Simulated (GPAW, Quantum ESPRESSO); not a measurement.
The O K edge of atom 1 in Li2O (Fm-3m), with 8 Li at 2.00 Å (cubic, site symmetry m-3m), was computed in 2 ways: full core hole (charged cell) and no core hole. Program and functional: Quantum ESPRESSO XSpectra, PBE, Lorentzian half width 0.3 eV up to 4 eV, rising linearly to 2.5 eV at 25 eV; cells of 3 and 18 atoms (the run without a hole in the smaller).

Each run is counted from its own lowest empty level or Fermi level and scaled to a mean of 1 over its first 20 eV. (XSpectra's own axis starts at xe0, in the gap; it has been shifted.)

```
E (eV)  run 1  run 2
  -2.0   0.04   0.04
  -1.4   0.05   0.06
  -0.8   0.06   0.08
  -0.2   0.10   0.14
   0.4   0.23   0.33
   1.0   0.54   0.83
   1.6   1.00   1.77
   2.2   1.47   2.00
   2.8   1.44   1.59
   3.4   1.00   0.96
   4.0   0.57   0.62
   4.6   0.48   0.66
   5.2   0.61   1.02
   5.8   0.86   1.58
   6.4   1.15   2.09
   7.0   1.53   2.42
   7.6   2.04   2.23
   8.2   2.46   1.76
   8.8   2.45   1.32
   9.4   2.00   0.99
  10.0   1.44   0.75
  10.6   1.06   0.60
  11.2   0.86   0.54
  11.8   0.76   0.52
  12.4   0.72   0.53
  13.0   0.70   0.54
  13.6   0.67   0.54
  14.2   0.64   0.54
  14.8   0.61   0.55
  15.4   0.61   0.58
  16.0   0.64   0.64
  16.6   0.68   0.70
  17.2   0.74   0.76
  17.8   0.77   0.78
  18.4   0.78   0.79
  19.0   0.79   0.80
  19.6   0.82   0.82
  20.2   0.86   0.85
  20.8   0.90   0.84
  21.4   0.91   0.81
  22.0   0.87   0.74
  22.6   0.82   0.68
  23.2   0.75   0.62
  23.8   0.69   0.58
  24.4   0.64   0.55
  25.0   0.60   0.53
  25.6   0.57   0.52
  26.2   0.55   0.51
  26.8   0.54   0.51
  27.4   0.54   0.52
  28.0   0.53   0.52
  28.6   0.53   0.52
  29.2   0.53   0.52
  29.8   0.53   0.51
  30.4   0.53   0.51
  31.0   0.52   0.50
  31.6   0.51   0.50
```

Q: Which run is which?

Run 1: no core hole (area from −2 to 6 eV 5.0, main maxima 2.5 eV (1.56), 8.5 eV (2.52) and 21.3 eV (0.91)). Run 2: full core hole (charged cell) (area from −2 to 6 eV 6.8, main maxima 1.9 eV (2.18), 7.1 eV (2.43) and 20.5 eV (0.85)). With each curve scaled to its own mean, the area from −2 to 6 eV with the hole is 6.8 against 5.0, and the centre of weight from −1 to 20 eV moves by -0.8 eV: the hole pulls the absorber's empty states down.

Wall times in the study that this comes from, which may hold more runs than are used here (PBE, Li2O, cutoff 50 Ry), on shared hosts:

| program | run | atoms | k-mesh | core hole | hardware | wall time |
| --- | --- | --- | --- | --- | --- | --- |
| Quantum ESPRESSO's pw.x | SCF | 3 | 10×10×10 | – | 4 MPI ranks of Arm Neoverse V1 | 5.3 s |
| Quantum ESPRESSO's xspectra.x | a stored spectrum broadened anew | 3 | 8×8×8 | – | 1 thread of Arm Neoverse V1 | 4.2 s |
| Quantum ESPRESSO's pw.x | SCF | 18 | 4×4×4 | FCH | 4 MPI ranks of Arm Neoverse V1 | 79 s |
| Quantum ESPRESSO's xspectra.x | a stored spectrum broadened anew | 18 | 5×4×5 | FCH | 1 thread of Arm Neoverse V1 | 3.6 s |

Each time is that of one step. Some steps read the files of earlier runs, which need not all be listed here.

[Banner, clock and machine lines of the logs are left out without a mark of their own.]

[Logs are printed without paths, hosts, clocks, repeated set-up lines and the standing remarks that a program may print on its own settings, such as how far it seeks lower states.]

[Hosts, paths, dates, database ids (printed as entryN), source tags and the programs' standing remarks are cut or masked in the printed files.]

[Lists of maxima count a maximum above −3 eV only where it reaches 4 % of the highest in the window and stands out from its surroundings by 2 % of it (1.5 % where it reaches 55 %); shoulders and weaker maxima are passed over, and of the rest the first, up to two pre-edge ones and the few strongest are named.]

[This study's Quantum ESPRESSO runs used version 7.5.]
